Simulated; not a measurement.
# Where the muon stops in KCaF3

Wanted: stable muon positions in KCaF3, their energies and their couplings to electrons and nuclei. The muon is a hydrogen atom in the runs.

Program: an electronic-structure code. Level of theory: DFT, PBE, plane-wave PAW, PAW set soft_2, spin-polarised where the cell is neutral, scalar-relativistic. Results are calculated unless marked as measured.

### Step 1. Set-up

The cell holds 21 atoms: 4 Ca, 4 K, 12 F and 1 H. Its edges and angles: a = 7.763 Å, b = 7.763 Å, c = 7.763 Å, α = 70.5°, β = 109.5°, γ = 70.5°. It derives from KCaF3. Nearest the centre at fractional (-0.002, 0.260, 0.253): H21 at 0.00 Å, F9 at 2.17 Å, F17 at 2.19 Å, K8 at 2.22 Å, K5 at 2.26 Å, F18 at 2.29 Å, F11 at 2.31 Å, Ca1 at 3.09 Å. The cell carries charge +1.

### Step 2. Start at (-0.002, 0.260, 0.253), cell charge +1

The muon is put into a void, 2.17 Å from the nearest atom. The cell has one electron fewer, as for a bare positive muon.

Contents of input.yaml:

```yaml
crystal:
  lattice:
    - [-4.481726, 4.481726, -4.481726]
    - [-4.481726, -4.481726, -4.481726]
    - [-4.481726, -4.481726, 4.481726]
  atoms:
    - { symbol: Ca, position: [0.0, 0.5, 0.5] }
    - { symbol: Ca, position: [0.5, 0.5, 0.0] }
    - { symbol: Ca, position: [0.5, 0.0, 0.5] }
    - { symbol: Ca, position: [0.0, 0.0, 0.0] }
    - { symbol: K, position: [0.0, 0.0, 0.5] }
    - { symbol: K, position: [0.5, 0.0, 0.0] }
    - { symbol: K, position: [0.5, 0.5, 0.5] }
    - { symbol: K, position: [0.0, 0.5, 0.0] }
    - { symbol: F, position: [0.75, 0.5, 0.25] }
    - { symbol: F, position: [0.25, 0.5, 0.75] }
    - { symbol: F, position: [0.25, 0.0, 0.25] }
    - { symbol: F, position: [0.75, 0.0, 0.75] }
    - { symbol: F, position: [0.0, 0.25, 0.75] }
    - { symbol: F, position: [0.5, 0.25, 0.25] }
    - { symbol: F, position: [0.5, 0.75, 0.75] }
    - { symbol: F, position: [0.0, 0.75, 0.25] }
    - { symbol: F, position: [0.25, 0.25, 0.5] }
    - { symbol: F, position: [0.75, 0.25, 0.0] }
    - { symbol: F, position: [0.75, 0.75, 0.5] }
    - { symbol: F, position: [0.25, 0.75, 0.0] }
    - { symbol: H, position: [-0.00223, 0.25975, 0.25306] }
total_charge: 1
kpoints:
  mp_grid: { grid: [2, 2, 2] }
scf:
  lower_state_search: "off"
  occupations: { method: fermi_dirac, width: 0.02 }
hamiltonian:
  xc: pbe
output:
  efg:
    contact_densities: true
    quadrupole_moments_barn: { Ca: -0.0408, K: 0.0603 }
  forces: true
# [... lines on directions and stored grids left out ...]
relax:
  f_tol: 0.03
  max_steps: 35
```

Run with:

```
dft run input.yaml --threads 2 --pin off --max-ram 5120MiB --backend cpu --events-out ev --progress --plain --runs-dir out
```

Numbers of over 12 decimals in the logs are rounded to 6 here.

What it wrote:

```text
Engine: dft, aarch64-unknown-linux-gnu
Pseudopotentials: kind: paw
Pseudopotential: Ca, paw, valence charge 10, recommended cutoff 420 eV (normal), Ca.paw
Pseudopotential: K, paw, valence charge 9, recommended cutoff 420 eV (normal), K.paw
Pseudopotential: F, paw, valence charge 7, recommended cutoff 420 eV (normal), F.paw
Pseudopotential: H, paw, valence charge 1, recommended cutoff 420 eV (normal), H.paw
Functional definition: PBE
  parameter kappa = 0.804
  parameter beta = 0.066725
  exchange = pbe_x(kappa = kappa, mu = beta*pi^2/3)
  correlation = pbe_c(beta = beta)
Crystal: 21 atoms, lattice volume = 360.077 Å³
Basis set: ecut = 420 eV, 7011 PW (Γ), exchange–correlation on 108×108×108 points (8 copies of the dense FFT grid, shifted against one another)
Bands: 101, of which v1, the nominal top of the filled ones, is band 80 counted from 1 (79 counted from 0)
Symmetry: 1 space group operations
Space group: P1 (ITA 1), of the structure as read, at distance tolerance 7.1e-5 Å
k-points: 8
Non-local potential: Ca, projectors of the file, l = 0: 3, l = 1: 2, l = 2: 2
Non-local potential: K, projectors of the file, l = 0: 3, l = 1: 2, l = 2: 2
Non-local potential: F, projectors of the file, l = 0: 2, l = 1: 2, l = 2: 1
Non-local potential: H, projectors of the file, l = 0: 2, l = 1: 1
PAW form: soft (Blöchl's): semilocal exchange-correlation on the pseudo side does not see the compensation charge
PAW one-centre angular grid: Ca, 110 points (default); XC on 64 Gauss nodes
PAW one-centre angular grid: K, 110 points (default); XC on 64 Gauss nodes
PAW one-centre angular grid: F, 110 points (default); XC on 64 Gauss nodes
PAW one-centre angular grid: H, 110 points (default); XC on 64 Gauss nodes
Initial density: superposition of atomic densities (neutral atoms scaled as one to the charged cell's electrons: chi_scale 0, normalization atom), corrected by the library's trained network
Initial wavefunctions: pseudopotential atomic-orbital guess
Functional: x = pbe(κ = 0.804, μ = 0.219515), c = pbe(β = 0.066725)
SCF iter   1: F=—  HF=-23172.060180 eV  |F-HF|=—  |Δ(HF+E_count)|=         —  Δρ=3.41e-2  dr2=7.01e0  ethr=1.77e-3  ⟨swp⟩=8.8  Hψ=3889  notcnv=0  defer=23
preconditioner: auto → Resta (q_TF=auto, 2.383 Å⁻¹)  ε∞=2.9  [insulator: Δε(μ)=4.009 eV  Ē_g=17.260 eV  σ=0.020 eV  W_gap=1.00  n_scr=78 (ndim 8)  ℏωp=23.5 eV  f_vac=0.113  D(μ)=0.00/eV (n_scr^D=0)  ε∞_Penn≈2.9]
SCF iter   2: F=—  HF=-23169.989806 eV  |F-HF|=—  |Δ(HF+E_count)|=    2.07e0  Δρ=1.54e-2  dr2=1.06e0  ethr=1.77e-3  ⟨swp⟩=3.0  Hψ=1377  notcnv=0  defer=117
SCF iter   3: F=—  HF=-23169.641868 eV  |F-HF|=—  |Δ(HF+E_count)|=   3.48e-1  Δρ=8.14e-3  dr2=1.91e-1  ethr=6.61e-4  ⟨swp⟩=3.4  Hψ=1563  notcnv=0  defer=125
[...]
E sigma→0 (E₀):  -23174.430929 eV
Fermi energy:    4.326766 eV
[...]
--- Forces (eV/Å), atoms counted from 1 ---
  atom   1  Ca     0.00217809     0.00114246     0.00063820
  atom   2  Ca    -0.00987282     0.00508553    -0.00474872
  atom   3  Ca     0.00393439    -0.00010667     0.00210085
  atom   4  Ca    -0.00593990     0.00449541    -0.00185184
  atom   5  K     -0.00073112     0.00051691    -0.00540350
  atom   6  K     -0.00024834     0.00135165     0.00060885
  atom   7  K      0.00040244    -0.00255212    -0.00256177
  atom   8  K      0.00569261    -0.00289353    -0.00291148
[...]
atom  18  F      0.00137699    -0.00606640     0.00121489
  atom  19  F     -0.00241095    -0.00491127     0.00143423
  atom  20  F      0.00740453     0.00328078    -0.00076511
  atom  21  H      0.00413725    -0.00841311     0.00580310
  max |Σ_I F_I| component: 5.63e-5 eV/Å
--- PAW observables at the nuclei: V_zz in 10²¹ V/m², potentials from the cell's mean, atoms counted from 1 ---
[...]
atom  20  F  V_zz =    +1.849540   η = 0.2546   by run symmetry: allowed
            electrostatic potential = -736.150786 V   contact ρ = 3126.801643 e/Å³
  atom  21  H  V_zz =    +0.614892   η = 0.2625   by run symmetry: allowed
            electrostatic potential = -33.769544 V   contact ρ = 2.141784 e/Å³
--- Band table (eV; the first three rows and the last of 8) ---
  k-point 0: bands = [... 76 lower, 1.1144, 1.1658, 1.2037, 1.2424, 7.3721, 9.5937, 9.8404, 9.8587, ... 17 higher]
  k-point 1: bands = [... 76 lower, 1.1370, 1.1745, 1.1972, 1.2121, 8.5193, 8.8384, 9.5544, 9.7544, ... 17 higher]
  k-point 2: bands = [... 76 lower, 1.0992, 1.1637, 1.1914, 1.2164, 8.4743, 8.8678, 9.6869, 9.8377, ... 17 higher]
  k-point 7: bands = [... 76 lower, 1.1131, 1.1790, 1.2303, 1.2546, 9.1042, 9.2604, 9.4472, 9.5025, ... 17 higher]
--- Relaxed structure (16 steps of the walk, 15 accepted, 0 SCFs on fresh bases) ---
  F+E_penalty+E_count = -23174.43092872 eV   max|allowed force component| = 1.930e-2 eV/Å
  atoms:
    - { symbol: Ca, position: [-0.014175, 0.520283, 0.511431] }
    - { symbol: Ca, position: [0.512282, 0.487606, 0.000726625] }
    - { symbol: Ca, position: [0.502227, -0.010128, 0.494782] }
    - { symbol: Ca, position: [-0.010591, 0.00665061, -0.00549948] }
    - { symbol: K, position: [0.047148, -0.030211, 0.562686] }
    - { symbol: K, position: [0.497382, -0.00203841, 0.00731897] }
    - { symbol: K, position: [0.444476, 0.544144, 0.480330] }
    - { symbol: K, position: [0.030438, 0.535296, -0.0090811] }
    - { symbol: F, position: [0.863846, 0.388999, 0.264497] }
    - { symbol: F, position: [0.212780, 0.557805, 0.731825] }
    - { symbol: F, position: [0.210082, -0.0032214, 0.281643] }
    - { symbol: F, position: [0.796105, -0.040313, 0.729379] }
    - { symbol: F, position: [0.049550, 0.225884, 0.767064] }
    - { symbol: F, position: [0.485587, 0.238165, 0.224360] }
    - { symbol: F, position: [0.501894, 0.772854, 0.777391] }
    - { symbol: F, position: [-0.034834, 0.750434, 0.228135] }
    - { symbol: F, position: [0.214052, 0.277761, 0.448952] }
    - { symbol: F, position: [0.679998, 0.266856, -0.089848] }
    - { symbol: F, position: [0.680478, 0.729168, 0.452286] }
    - { symbol: F, position: [0.286598, 0.724395, 0.049928] }
    - { symbol: H, position: [0.042446, 0.319361, 0.344754] }
[key lines of the parts left out:]
SCF converged after 8 iterations
Free energy (F): -23174.430929 eV
```

The job ended after 2.5 min (2 threads of Arm Neoverse V1, shared host; peak memory 0.83 GiB; 4.8 min of CPU time).

Step by step:

| step | energy less that of the first step (eV) | largest force component (eV/Å) |
| --- | --- | --- |
| 1 | 0.0000 | 1.2574 |
| 2 | -1.2186 | 1.3873 |
| 3 | -2.0230 | 1.6851 |
| 4 | -3.1040 | 2.4217 |
| 5 | -3.8507 | 1.9443 |
| 6 | -4.2320 | 1.6861 |
| 7 | -4.4600 | 0.7662 |
| 8 | -4.5331 | 0.2996 |
| 9 | -4.5845 | 0.1692 |
| 10 | -4.6116 | 0.3843 |
| 11 | -4.7174 | 0.2126 |
| 12 | -4.7714 | 0.2250 |
| 13 | -4.8243 | 0.1177 |
| 14 | -4.8412 | 0.0350 |
| 15 | -4.8381 | 0.0905 |
| 16 | -4.8429 | 0.0193 |

Relaxation step 15 was tried and not accepted.

The atoms that moved most (Å):

| atom | dx | dy | dz | length |
| --- | --- | --- | --- | --- |
| H21 | -0.878 | -0.478 | -0.056 | 1.002 |
| F9 | -0.078 | 0.943 | 0.052 | 0.947 |
| F18 | 0.641 | 0.013 | -0.164 | 0.662 |
| F19 | 0.619 | -0.004 | 0.191 | 0.648 |
| F12 | 0.066 | 0.480 | -0.118 | 0.499 |
| F11 | 0.052 | -0.306 | 0.335 | 0.457 |
| K8 | -0.254 | 0.019 | -0.335 | 0.421 |
| K5 | -0.357 | 0.066 | 0.205 | 0.417 |

Final coordinates:

```
Ca K F H
1.0
    -4.48173    4.48173   -4.48173
    -4.48173   -4.48173   -4.48173
    -4.48173   -4.48173    4.48173
Ca K F H
4 4 12 1
Direct
  0.98583 0.52028 0.51143
  0.51228 0.48761 0.00073
  0.50223 0.98987 0.49478
  0.98941 0.00665 0.99450
  0.04715 0.96979 0.56269
  0.49738 0.99796 0.00732
  0.44448 0.54414 0.48033
  0.03044 0.53530 0.99092
  0.86385 0.38900 0.26450
  0.21278 0.55780 0.73183
  0.21008 0.99678 0.28164
  0.79611 0.95969 0.72938
  0.04955 0.22588 0.76706
  0.48559 0.23817 0.22436
  0.50189 0.77285 0.77739
  0.96517 0.75043 0.22813
  0.21405 0.27776 0.44895
  0.68000 0.26686 0.91015
  0.68048 0.72917 0.45229
  0.28660 0.72440 0.04993
  0.04245 0.31936 0.34475
```

Nearest to the muon at the end: F 1.14 Å, F 1.16 Å, Ca 2.36 Å, K 2.65 Å, K 2.66 Å, F 2.70 Å. The second moment of the nuclear dipoles gives a zero-field width Δ of 1.487 μs⁻¹; so close to fluorine the signal oscillates rather than decays.

With ¹⁹F at 1.14 Å and ¹⁹F at 1.16 Å as the nearest spin-1/2 nuclei, the zero-field signal is simulated from their dipoles alone.

Zero field, powder, muon with the nuclei of the cluster table alone, static positions. Muon polarisation, P(t) against time:

| time (μs) | muon polarisation, P(t) |
| --- | --- |
| 0.0 | 1 |
| 0.5 | 0.562 |
| 1.0 | 0.140 |
| 1.5 | 0.472 |
| 2.0 | 0.680 |
| 2.5 | 0.357 |
| 3.0 | 0.288 |
| 3.5 | 0.464 |
| 4.0 | 0.276 |
| 4.5 | 0.190 |
| 5.0 | 0.610 |
| 5.5 | 0.667 |
| 6.0 | 0.150 |
| 6.5 | 0.183 |
| 7.0 | 0.778 |
| 7.5 | 0.728 |
| 8.0 | 0.198 |
| 8.5 | 0.263 |
| 9.0 | 0.594 |
| 9.5 | 0.452 |
| 10.0 | 0.339 |
| 10.5 | 0.558 |
| 11.0 | 0.449 |
| 11.5 | 0.182 |
| 12.0 | 0.544 |
| 12.5 | 0.937 |
| 13.0 | 0.502 |
| 13.5 | 0.0900 |
| 14.0 | 0.496 |
| 14.5 | 0.775 |
| 15.0 | 0.357 |

The relaxation ends 231 meV an atom lower, with a largest force component of 0.019 eV/Å.

### Step 3. Start at (-0.002, 0.260, 0.253), neutral cell

The muon is put into a void, 2.17 Å from the nearest atom. The cell keeps the electron, as for muonium.

input.yaml, as its differences from that of step 2:

```diff
@@ -26,4 +26,5 @@
     - { symbol: F, position: [0.25, 0.75, 0.0] }
-    - { symbol: H, position: [-0.00223, 0.25975, 0.25306] }
-total_charge: 1
+    - { symbol: H, position: [-0.00223, 0.25975, 0.25306], spin: 0.8 }
+magnetization:
+  spin_polarized: true
 kpoints:
```

What it wrote:

```text
[...]
Crystal: 21 atoms, lattice volume = 360.077 Å³
Basis set: ecut = 420 eV, 7011 PW (Γ), exchange–correlation on 108×108×108 points (8 copies of the dense FFT grid, shifted against one another)
Bands: 102, of which v1, the nominal top of the filled ones, is band 81 counted from 1 (80 counted from 0)
Symmetry: 1 space group operations
[...]
k-points: 8
[...]
Starting moments: Σ|m| = 0.8 μB on 1 of 21 sites
[...]
SCF iter   1: F=—  HF=-23193.685216 eV  |F-HF|=—  |Δ(HF+E_count)|=         —  Δρ=8.70e-2 (↑8.40e-2 ↓8.70e-2)  dr2=9.98e1  dr2_m=5.95e-2  M=1.000 μB ∫|m|=1.026 μB  β_m=0.30  ethr=3.10e-3  ⟨swp⟩=13.1  Hψ=9190  notcnv=0  defer=35
[...]
spin=Collinear: Resta preconditioning applied to the charge; magnetization (m = ρ↑ − ρ↓) channel mixes plain (no charge-response kernel on spin).
[...]
- { symbol: Ca, position: [6.952031933654245e-6, 0.00152363, 0.00484869] }
    - { symbol: K, position: [-6.443492523211525e-5, -0.012210, 0.513093] }
    - { symbol: K, position: [0.498552, -0.00454128, 0.00753653] }
    - { symbol: K, position: [0.504315, 0.493847, 0.511648] }
    - { symbol: K, position: [-0.000358557, 0.570720, -0.070456] }
    - { symbol: F, position: [0.733860, 0.462697, 0.303751] }
    - { symbol: F, position: [0.244943, 0.542926, 0.712338] }
    - { symbol: F, position: [0.265951, -0.068682, 0.303062] }
    - { symbol: F, position: [0.754851, 0.033447, 0.711946] }
    - { symbol: F, position: [-0.00141816, 0.288970, 0.791738] }
    - { symbol: F, position: [0.419503, 0.286896, 0.210585] }
    - { symbol: F, position: [0.580056, 0.706582, 0.790822] }
    - { symbol: F, position: [-0.00138708, 0.708689, 0.211487] }
    - { symbol: F, position: [0.265689, 0.196175, 0.570092] }
    - { symbol: F, position: [0.733735, 0.197820, 0.036521] }
    - { symbol: F, position: [0.754620, 0.787869, 0.467299] }
    - { symbol: F, position: [0.244598, 0.788665, -0.043488] }
    - { symbol: H, position: [0.000773862, 0.284498, 0.218309] }
[key lines of the parts left out:]
SCF converged after 7 iterations
Magnetization: 1.0000 μB (81.0000 up, 80.0000 down)
Free energy (F): -23168.027915 eV
Fermi energy:    3.811638 eV
```

It took 3.1 min on 2 threads; peak memory 1 GiB.

Relaxation path:

| step | energy less that of the first step (eV) | largest force component (eV/Å) |
| --- | --- | --- |
| 1 | 0.0000 | 0.6858 |
| 2 | -0.2002 | 0.2260 |
| 3 | -0.3542 | 0.2596 |
| 4 | -0.3764 | 0.1643 |
| 5 | -0.4561 | 0.0861 |
| 6 | -0.6073 | 0.0680 |
| 7 | -0.6218 | 0.1377 |
| 8 | -0.6603 | 0.0233 |
| 9 | -0.6603 | 0.0233 |
| 10 | -0.6604 | 0.0232 |

The atoms that moved most (Å):

| atom | dx | dy | dz | length |
| --- | --- | --- | --- | --- |
| K8 | 0.000 | -0.003 | -0.631 | 0.631 |
| F13 | -0.355 | -0.368 | 0.019 | 0.512 |
| F14 | 0.372 | -0.349 | 0.019 | 0.511 |
| F15 | -0.347 | 0.370 | 0.019 | 0.508 |
| F16 | 0.364 | 0.352 | 0.019 | 0.506 |
| F17 | -0.143 | -0.003 | 0.485 | 0.506 |
| F9 | -0.001 | -0.146 | 0.480 | 0.502 |
| F11 | -0.001 | 0.141 | 0.474 | 0.495 |

Final coordinates:

```cif
data_structure
_symmetry_space_group_name_H-M 'P 1'
_symmetry_Int_Tables_number 1
_cell_length_a 7.7626
_cell_length_b 7.7626
_cell_length_c 7.7626
_cell_angle_alpha 70.529
_cell_angle_beta 109.471
_cell_angle_gamma 70.529
_cell_volume 360.08
loop_
_atom_site_label
_atom_site_type_symbol
_atom_site_fract_x
_atom_site_fract_y
_atom_site_fract_z
_atom_site_occupancy
Ca1 Ca 0.00001 0.49582 0.49845 1
Ca2 Ca 0.50579 0.49592 0.00484 1
Ca3 Ca 0.49374 0.00212 0.49864 1
Ca4 Ca 0.00001 0.00152 0.00485 1
K5 K 0.99994 0.98779 0.51309 1
K6 K 0.49855 0.99546 0.00754 1
K7 K 0.50432 0.49385 0.51165 1
K8 K 0.99964 0.57072 0.92954 1
F9 F 0.73386 0.46270 0.30375 1
F10 F 0.24494 0.54293 0.71234 1
F11 F 0.26595 0.93132 0.30306 1
F12 F 0.75485 0.03345 0.71195 1
F13 F 0.99858 0.28897 0.79174 1
F14 F 0.41950 0.28690 0.21058 1
F15 F 0.58006 0.70658 0.79082 1
F16 F 0.99861 0.70869 0.21149 1
F17 F 0.26569 0.19617 0.57009 1
F18 F 0.73373 0.19782 0.03652 1
F19 F 0.75462 0.78787 0.46730 1
F20 F 0.24460 0.78866 0.95651 1
H21 H 0.00077 0.28450 0.21831 1
```

Nearest to the muon at the end: F 2.49 Å, F 2.50 Å, F 2.51 Å, F 2.52 Å, K 2.57 Å, K 2.65 Å. The cell keeps 1.00 μB; muon coupling A_iso 4572 MHz.

### Step 4. Start at (0.663, 0.575, 0.076), cell charge +1

The muon is put 1.10 Å from its nearest atom, a rough guess at a bonding site. The cell has one electron fewer, as for a bare positive muon.

input.yaml, as its differences from that of step 3:

```diff
@@ -26,5 +26,4 @@
     - { symbol: F, position: [0.25, 0.75, 0.0] }
-    - { symbol: H, position: [-0.00223, 0.25975, 0.25306], spin: 0.8 }
-magnetization:
-  spin_polarized: true
+    - { symbol: H, position: [0.66322, 0.5745, 0.07645] }
+total_charge: 1
 kpoints:
@@ -41,3 +40,2 @@
   forces: true
-# [... lines on directions and stored grids left out ...]
 relax:
```

What it wrote:

```text
[...]
Crystal: 21 atoms, lattice volume = 360.077 Å³
Basis set: ecut = 420 eV, 7011 PW (Γ), exchange–correlation on 108×108×108 points (8 copies of the dense FFT grid, shifted against one another)
Bands: 101, of which v1, the nominal top of the filled ones, is band 80 counted from 1 (79 counted from 0)
Symmetry: 1 space group operations
[...]
k-points: 8
[...]
SCF iter   1: F=—  HF=-23171.381466 eV  |F-HF|=—  |Δ(HF+E_count)|=         —  Δρ=2.03e-2  dr2=1.54e0  ethr=1.77e-3  ⟨swp⟩=9.4  Hψ=4069  notcnv=0  defer=21
[...]
SCF iter   7: F=-23170.847908 eV  HF=-23170.847918 eV  |F-HF|=9.77e-6  |Δ(HF+E_count)|=   5.59e-5  Δρ=8.15e-5  dr2=1.58e-5  ethr=1.41e-8  ⟨swp⟩=4.0  Hψ=2515  notcnv=0
SCF 1 converged in 7 iterations: F = -23170.847908 eV  dr2 = 1.58e-5
[...]
- { symbol: Ca, position: [0.509614, -0.00905844, 0.517308] }
    - { symbol: Ca, position: [-0.010302, -0.00178433, -0.00862472] }
    - { symbol: K, position: [-0.00921804, -0.00964184, 0.483131] }
    - { symbol: K, position: [0.467161, -0.00588288, 0.039414] }
    - { symbol: K, position: [0.451891, 0.514373, 0.452528] }
    - { symbol: K, position: [0.028939, 0.426958, 0.052927] }
    - { symbol: F, position: [0.730732, 0.528887, 0.218882] }
    - { symbol: F, position: [0.255074, 0.555399, 0.680284] }
    - { symbol: F, position: [0.259820, -0.048753, 0.293739] }
    - { symbol: F, position: [0.739311, 0.077704, 0.677613] }
    - { symbol: F, position: [0.044827, 0.258132, 0.804884] }
    - { symbol: F, position: [0.441948, 0.253312, 0.214693] }
    - { symbol: F, position: [0.607022, 0.728529, 0.867619] }
    - { symbol: F, position: [-0.013805, 0.722886, 0.212826] }
    - { symbol: F, position: [0.232792, 0.222775, 0.507490] }
    - { symbol: F, position: [0.760713, 0.231703, 0.036736] }
    - { symbol: F, position: [0.745759, 0.758254, 0.487213] }
    - { symbol: F, position: [0.258695, 0.752468, -0.0057277] }
    - { symbol: H, position: [0.682595, 0.640327, 0.046605] }
[key lines of the parts left out:]
SCF converged after 9 iterations
Free energy (F): -23174.420592 eV
Fermi energy:    4.336629 eV
```

It took 86 s on 2 threads; peak memory 0.83 GiB.

The steps of the relaxation:

| step | energy less that of the first step (eV) | largest force component (eV/Å) |
| --- | --- | --- |
| 1 | 0.0000 | 6.6413 |
| 2 | -1.9990 | 2.9727 |
| 3 | -2.7545 | 1.2787 |
| 4 | -3.0608 | 1.2015 |
| 5 | -3.2407 | 1.1158 |
| 6 | -3.3006 | 0.2730 |
| 7 | -3.3830 | 0.1486 |
| 8 | -3.4438 | 0.2033 |
| 9 | -3.4812 | 0.3705 |
| 10 | -3.5566 | 0.0690 |
| 11 | -3.5727 | 0.0291 |

The atoms that moved most (Å):

| atom | dx | dy | dz | length |
| --- | --- | --- | --- | --- |
| F15 | -0.911 | 0.049 | 0.144 | 0.923 |
| F12 | 0.024 | -0.072 | -0.625 | 0.629 |
| F10 | 0.041 | 0.087 | -0.583 | 0.591 |
| H21 | -0.248 | -0.074 | -0.516 | 0.577 |
| F13 | -0.483 | -0.082 | 0.009 | 0.490 |
| K8 | -0.040 | 0.220 | 0.435 | 0.489 |
| K6 | -0.003 | -0.297 | 0.350 | 0.459 |
| F14 | 0.404 | -0.117 | 0.087 | 0.429 |

Nearest to the muon at the end: F 1.14 Å, F 1.16 Å, Ca 2.36 Å, K 2.62 Å, K 2.67 Å, F 2.68 Å. The second moment of the nuclear dipoles gives a zero-field width Δ of 1.489 μs⁻¹; so close to fluorine the signal oscillates rather than decays.

(Part 1 of 2 ends here.)

[Logs are printed without paths, hosts, clocks, repeated set-up lines and the standing remarks that a program may print on its own settings, such as how far it seeks lower states.]

[Hosts, paths, dates, database ids (printed as entryN), source tags and the programs' standing remarks are cut or masked in the printed files.]
